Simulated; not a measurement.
# Angle-resolved view of monolayer T-MgI2, strain -2 %, part 2 of 2

How far below the vacuum do the levels of monolayer T-MgI2, strain -2 % lie, and where along the normal do they sit? Spin–orbit coupling is left out of the bands unless a step names it.

DFT, PBEsol, plane-wave PAW, scalar-relativistic; PAW set soft_1.

So far, gap on the k-mesh (eV): step 2 (relaxation) 3.57.

### Step 3. Layer-resolved bands, DOS and potential (continued)

A(k,E), middle over k along the path and E. Zero: valence-band maximum.

Ten even steps from '_' (0.005 eV⁻¹) to '@' (0.572 eV⁻¹), each cell a mean:
```
@@%%**++++**%%%%%%**==--::--==++++++++==--::::::::++@@@@@@@@
....::----==--==++++--......--======++++********##**::......
....::--==++**++==--::------::--++==::::::::::::::..........
******++==::........----------::..::++==::........::==******
......________________......__________::==++====++++--......
__________________________________________..::::::__________
____________________________________________________________
____________________________________________________________
____________________________________________________________
____________________________________________________________
____________________________________________________________
______________....::::======--::......______________________
::::::::::::------====--::--========----------------::::::::
------------::::----::......::--::::::::--====++==----------
....::::--------::______________::::::::--------==++++--....
--========----..__________________..--::....______..::--==--
**++==------====----::::..::::::--======--::::....::::--++**
------------::::--====++++++====--------==------------------
__________________________________________..::::::::....____
____________________________________________________________
____________________________________________________________
____________________________________________________________
```
Columns: k along the path (Å⁻¹) from 0 to 2.44; rows upwards: E (eV) from -5.92 to 6.25.

Peaks of A(k,E) at the labelled points: for each region the eleven nearest the zero at most, each over 6 % of that point's highest, and the highest may be left out; weight and spread sum the levels within three half widths or 0.3 eV, so near peaks share levels. Peaks of the spectral function, the first 40 of 63 rows:

```
point  weight on  E (eV)  A (1/eV)  weight near the peak  rms spread of levels (eV)
    K      total   -3.36     1.932                     1                          0
    K      total   -2.72     3.584                     3                       0.23
    K      total   -2.24     2.196                     3                       0.23
    K      total   -0.98     3.278                     2                          0
    K      total    4.36     1.637                     1                          0
    K      total    6.22     3.207                     2                          0
    K        top   -3.36     0.535                 0.271                          0
    K        top    -2.7     1.061                 0.948                      0.237
    K        top   -2.24     0.757                 0.948                      0.237
    K        top   -0.98     1.045                 0.637                          0
    K        top    4.36       0.4                 0.244                          0
    K        top    6.22      0.84                 0.524                          0
    K     middle   -3.36     0.301                 0.158                          0
    K     middle   -2.72     0.559                 0.363                      0.141
    K     middle   -0.98     0.407                 0.249                          0
    K     middle    4.36     0.575                 0.354                          0
    K     middle    6.22     0.966                 0.603                          0
    Γ      total   -3.34     1.632                     1                          0
    Γ      total   -0.92     2.033                     1                          0
    Γ      total   -0.24     4.496                     4                      0.141
    Γ      total   -0.04     4.449                     4                      0.141
    Γ      total    4.14     1.778                     1                          0
    Γ      total    4.86     1.864                     1                          0
    Γ      total    5.96     3.378                     2                       0.04
    Γ        top   -3.34     0.413                 0.251                          0
    Γ        top   -0.92     0.635                 0.304                          0
    Γ        top   -0.24     1.547                 1.398                      0.141
    Γ        top   -0.04     1.566                 1.398                      0.141
    Γ        top    4.14     0.492                 0.278                          0
    Γ        top    4.86       0.5                 0.269                          0
    Γ        top    5.96     0.947                 0.577                       0.04
    Γ     middle   -3.34     0.483                 0.302                          0
    Γ     middle   -0.92     0.202                 0.106                          0
    Γ     middle   -0.26     0.317                 0.255                      0.138
    Γ     middle    4.14      0.28                 0.161                          0
    Γ     middle    4.86     0.257                  0.14                          0
    Γ     middle    5.98      0.18                 0.069                       0.04
    M      total   -3.82      1.79                     1                          0
    M      total   -3.22     1.818                     2                        0.3
    M      total    -1.6     2.189                     2                      0.186
```

The DOS has structure finer than the step of the table below, so its rows give means over 1 eV, whole bins alone (the curve runs from -14.0 to 7.21 eV). Peaks (eV: height): total -11.4: 7.97, -0.9: 8.49, 6.7: 6.35, 7.1: 7.67; I 5p -3.2: 3.19, -1.6: 3.96, -0.9: 8.29; I 5s -11.4: 7.82; Mg 3s -3.5: 0.770, 3.6: 0.407, 4.3: 1.79, 4.8: 1.18; Mg 3p* 5.9: 5.37, 6.2: 5.21, 6.7: 6.19, 7.1: 7.50.

* holds the states left over by the projection beside any projected weight of its own. Table of DOS by E, zero at the valence-band maximum; means over each step; values in states/eV/cell:

```
E (eV)   total     I 5p     I 5s   Mg 3s   Mg 3p*
   -13  2.9e-5        0   2.2e-5  6.1e-6        0
   -12    1.57   0.0162     1.42   0.139  0.00162
   -11    2.43   0.0132     2.39  0.0221  0.00392
   -10       0        0        0       0        0
    -9       0        0        0       0        0
    -8       0        0        0       0        0
    -7       0        0        0       0        0
    -6       0        0        0       0        0
    -5       0        0        0       0        0
    -4   0.639    0.466   0.0119   0.156  0.00441
    -3    2.75     2.32   0.0824   0.296   0.0497
    -2    2.64     2.54  0.00696  0.0202   0.0807
    -1    4.95     4.85  0.00889  0.0165   0.0821
     0    1.01    1.000        0  7.2e-6   0.0121
     1       0        0        0       0        0
     2       0        0        0       0        0
     3  0.0412  0.00872   5.2e-4  0.0245  0.00746
     4    1.27    0.300   0.0225   0.661    0.291
     5    1.64    0.186   0.0397   0.347     1.06
     6    3.66    0.105  0.00900   0.101     3.44
```

This run's widths, added to any smearing of the DOS itself: Gaussian 0.2 eV, Lorentzian 0.2 eV plus 0.03 an eV of depth. Table of intensity by binding energy, zero at the valence-band maximum; values in % of the maximum within 13 eV:

```
binding energy (eV)  21.2 eV  60 eV  1486.7 eV  2984.3 eV  5950 eV
               -1.0     1.55   1.62       1.60       1.61     1.56
               -0.5     3.30   3.37       3.35       3.36     3.24
                0.0     19.4   19.3       19.4       19.4     18.6
                0.5     58.3   58.1       58.2       58.2     55.9
                1.0     91.2   91.3       91.2       91.2     87.5
                1.5     46.3   47.0       46.5       46.5     44.7
                2.0     43.6   44.6       43.8       43.8     42.0
                2.5     22.4   23.4       22.8       22.8     22.0
                3.0     40.6   46.2       42.8       42.7     41.5
                3.5     29.3   39.0       32.3       31.9     31.0
                4.0     7.21   9.45       7.89       7.81     7.56
                4.5     2.08   2.68       2.36       2.36     2.33
                5.0     1.12   1.50       1.35       1.37     1.38
                5.5    0.727   1.05      0.968      0.992     1.03
                6.0    0.521  0.849      0.790      0.821    0.877
                6.5    0.395  0.755      0.709      0.748    0.825
                7.0    0.312  0.731      0.693      0.742    0.843
                7.5    0.253  0.766      0.731      0.793    0.927
                8.0    0.210  0.867      0.831      0.914     1.09
                8.5    0.177   1.06       1.02       1.14     1.39
                9.0    0.152   1.42       1.38       1.54     1.91
                9.5    0.132   2.13       2.07       2.33     2.92
               10.0    0.115   3.74       3.64       4.12     5.19
               10.5        -   8.71       8.49       9.64     12.2
               11.0        -   34.7       34.0       38.6     49.1
               11.5        -   68.2       66.3       75.3     95.6
               12.0        -   30.6       28.6       32.4     41.0
               12.5        -   9.48       8.85       10.0     12.6
               13.0        -   3.76       3.56       4.02     5.08
               13.5        -   2.05       1.95       2.21     2.78
```

Maxima picked by a test of local sharpness, so broad peaks and shoulders can be missing; peaks within 0.45 eV of a curve's cut are left out. Valence peaks, by row:

```
photon energy (eV)  binding energy (eV)  height (% of the maximum within 13 eV)  main shell  its share (%)
              21.2                3.069                                   41.07        I 5p          99.21
              21.2                1.719                                   52.08        I 5p           99.9
              21.2               0.8686                                     100        I 5p          99.95
                60                11.42                                      71        I 5s          97.24
                60                3.169                                   49.76        I 5p          79.02
                60                1.719                                   52.93        I 5p          96.53
                60               0.8686                                     100        I 5p          98.16
              1487                11.42                                   69.26        I 5s          98.89
              1487                3.119                                   44.16        I 5p          91.46
              1487                1.719                                   52.26        I 5p          99.13
              1487               0.8686                                     100        I 5p          99.52
              2984                11.42                                   78.73        I 5s          99.14
              2984                3.119                                   44.07        I 5p          91.65
              2984                1.719                                   52.25        I 5p          99.15
              2984               0.8686                                     100        I 5p          99.52
              5950                11.42                                     100        I 5s           99.4
              5950                3.119                                   42.89        I 5p          90.31
              5950                1.719                                   50.19        I 5p          98.98
              5950               0.8686                                      96        I 5p          99.41
```

From the valence-band maximum. Planar mean, electrostatic potential against z:

z (Å), planar mean, electrostatic potential (eV) and a bar from the least value:
```
      0.0       6.24 ##############################
      0.5       6.24 ##############################
      1.0       6.24 ##############################
      1.5       6.24 ##############################
      2.0       6.24 ##############################
      2.5       6.24 ##############################
      3.0       6.24 ##############################
      3.5       6.24 ##############################
      4.0       6.24 ##############################
      4.5       6.23 ##############################
      5.0       6.21 ##############################
      5.5       6.11 ##############################
      6.0       5.66 ############################
      6.5       3.62 #######################
      7.0      -2.81 ######
      7.5      -4.37 ##
      8.0      -4.58 #
      8.5      -1.19 ##########
      9.0      -5.09 
      9.5      -4.47 ##
     10.0      -1.37 ##########
     10.5      -4.72 #
     11.0      -4.31 ##
     11.5      -2.30 #######
     12.0       4.04 ########################
     12.5       5.75 #############################
     13.0       6.13 ##############################
     13.5       6.21 ##############################
     14.0       6.23 ##############################
     14.5       6.24 ##############################
     15.0       6.24 ##############################
     15.5       6.24 ##############################
     16.0       6.24 ##############################
     16.5       6.24 ##############################
     17.0       6.24 ##############################
     17.5       6.24 ##############################
     18.0       6.24 ##############################
```

Shapes are the site's partial DOS without matrix elements, which overweights lines from ligand s bands. Intensity, Mg L2,3 against emission energy less the core level's binding energy, zero at the valence-band maximum; read off at these points:

emission energy less the core level's binding energy (eV), intensity, Mg L2,3 (% of the unpolarised maximum) and a bar:
```
   -13.50        0.6 
   -13.00        1.2 
   -12.50        4.9 #
   -12.00       22.3 #######
   -11.89       23.4 #######
   -11.50       15.8 #####
   -11.00        3.6 #
   -10.50        1.0 
   -10.00        0.5 
    -9.50        0.3 
    -9.00        0.2 
    -8.50        0.2 
    -8.00        0.2 
    -7.50        0.2 
    -7.00        0.2 
    -6.50        0.2 
    -6.00        0.2 
    -5.50        0.3 
    -5.00        0.6 
    -4.50        1.3 
    -4.00       11.8 ####
    -3.50       95.3 #############################
    -3.39       99.6 ##############################
    -3.00       34.6 ##########
    -2.50        2.0 #
    -2.00        6.2 ##
    -1.50        3.5 #
    -1.00        5.6 ##
    -0.50        0.4 
     0.00        0.1 
     0.50        0.1 
     1.00        0.1
```

The spectra weight each projected shell by its atomic cross section (Dirac–Hartree–Slater) and angular factor, for unpolarised light with the analyser at 90° from the beam. Broadening, on top of any smearing of the DOS itself: a Gaussian of 0.2 eV and a Lorentzian of 0.2 eV plus 0.03 times the binding energy (full widths), Fermi edge at 300 K. Each atom is damped by exp[−depth/(λ cos θ)], θ = 0° from the normal, λ from the universal curve. Curves are cut 10 eV under the photon energy, above any shell that the free atom's threshold puts out of reach, or at the lower edge of the window: 10.3 eV at 21.2 eV, 14 eV at 60 eV, 14 eV at 1486.7 eV, 14 eV at 2984.3 eV and 14 eV at 5950 eV. A star in tables and legends marks shells that hold the states left over by the projection (1.5 % of the filled ones), a stand-in for orbitals that the files don't project on. Dipole terms alone, which is rough above 3 keV; no background, satellites or final-state effects.

Share of each shell in the spectrum's area (%), by photon energy:

```
shell  21.2 eV  60 eV  1486.7 eV  2984.3 eV  5950 eV
 I 5s      0.0   30.4       31.3       34.3     41.0
 I 5p     99.7   64.3       67.7       65.0     58.5
Mg 3s      0.3    4.4        1.0        0.7      0.5
```

Cross sections used, in Mb an electron:

```
shell  21.2 eV  60 eV  1486.7 eV  2984.3 eV  5950 eV
 I 5s        -  0.063     9.6e-4     2.7e-4   7.1e-5
 I 5p      1.9  0.062     7.5e-4     1.9e-4   3.8e-5
Mg 3s     0.12  0.058     1.8e-4     3.1e-5   4.8e-6
```

Regions along c: top from 10.5 to 14.9 Å, middle from 8.6 to 9.8 Å.

States with weight above 0.08 nearest the zero at K of the zone, within the window kept, -3.8 to 6.4 eV (levels that the program groups as degenerate share a row):

```
E (eV)  weight, total  weight, top  weight, middle
 -3.38           1.00         0.27            0.16
 -2.71           2.00         0.58            0.33
 -2.23           1.00         0.36            0.03
 -0.98           2.00         0.64            0.25
  4.36           1.00         0.24            0.35
  6.22           2.00         0.52            0.60
```

States with weight above 0.08 nearest the zero at Γ of the zone, within the window kept, -3.8 to 6.4 eV (levels that the program groups as degenerate share a row):

```
E (eV)  weight, total  weight, top  weight, middle
 -3.34           1.00         0.25            0.30
 -0.93           1.00         0.30            0.11
 -0.28           2.00         0.68            0.15
  0.00           2.00         0.72            0.10
  4.13           1.00         0.28            0.16
  4.87           1.00         0.27            0.14
  5.92           1.00         0.24            0.04
  6.00           1.00         0.34            0.03
```

States with weight above 0.08 nearest the zero at M of the zone, within the window kept, -3.8 to 6.4 eV (levels that the program groups as degenerate share a row):

```
E (eV)  weight, total  weight, top  weight, middle
 -3.82           1.00         0.28            0.16
 -3.22           1.00         0.32            0.12
 -1.63           1.00         0.30            0.18
 -1.25           1.00         0.31            0.11
 -0.92           1.00         0.30            0.15
 -0.56           1.00         0.37            0.03
  3.57           1.00         0.22            0.28
  5.31           1.00         0.29            0.15
  5.35           1.00         0.27            0.23
  6.35           1.00         0.34            0.14
```

The largest force component on a free atom is 0.043 eV/Å, a little over the usual target of 0.03 eV/Å.

### Step 4. Summary of results

```
ionisation potential          : 6.24 eV
electron affinity (Kohn–Sham) : 2.67 eV
```

The valence top of monolayer T-MgI2, strain -2 % lies 6.24 eV below the vacuum and the lowest empty level 2.67 eV. The gap on the path is indirect, from Γ to M. At 21.2 eV the valence spectrum has its highest listed peaks within 9.85 eV at 0.9 eV (I 5p), 1.7 eV (I 5p) and 3.1 eV (I 5p). At 1486.7 eV the valence spectrum has its highest listed peaks within 13 eV at 0.9 eV (I 5p), 1.7 eV (I 5p), 3.1 eV (I 5p) and 11.4 eV (I 5s). The shell named is the one with most of the intensity, cross sections included, not always the one with most states there. In the main run, from 1486.7 eV towards hard X-rays the I 5s share grows by 10 points, as its cross section falls more slowly with photon energy than those of the shells it gains on. The strain counts from the parent's lattice, not from this functional's own. Spin–orbit coupling is left out, which matters for the heavy atoms here. The affinity uses the Kohn–Sham gap, which is too small, so the true affinity is lower and the true ionisation potential usually higher.

What the underlying runs cost (MgI2, 3 atoms, k-mesh 6×6×1, cutoff 420 eV), all on 4 threads of Intel Xeon at 2.50GHz (Skylake/Cascade Lake), shared host:

| run | level | wall time |
| --- | --- | --- |
| relaxation of atoms | PBEsol+D3(BJ) | 17 s |
| SCF, states at listed k-points and DOS | PBEsol | 16 s |

[Logs are printed without paths, hosts, clocks, repeated set-up lines and the standing remarks that a program may print on its own settings, such as how far it seeks lower states.]

[Hosts, paths, dates, database ids (printed as entryN), source tags and the programs' standing remarks are cut or masked in the printed files.]

[Maps of the electrostatic potential energy from the program leave out the sawtooth potential of an applied field or a dipole correction, so their vacuum need not be flat; work functions include it.]
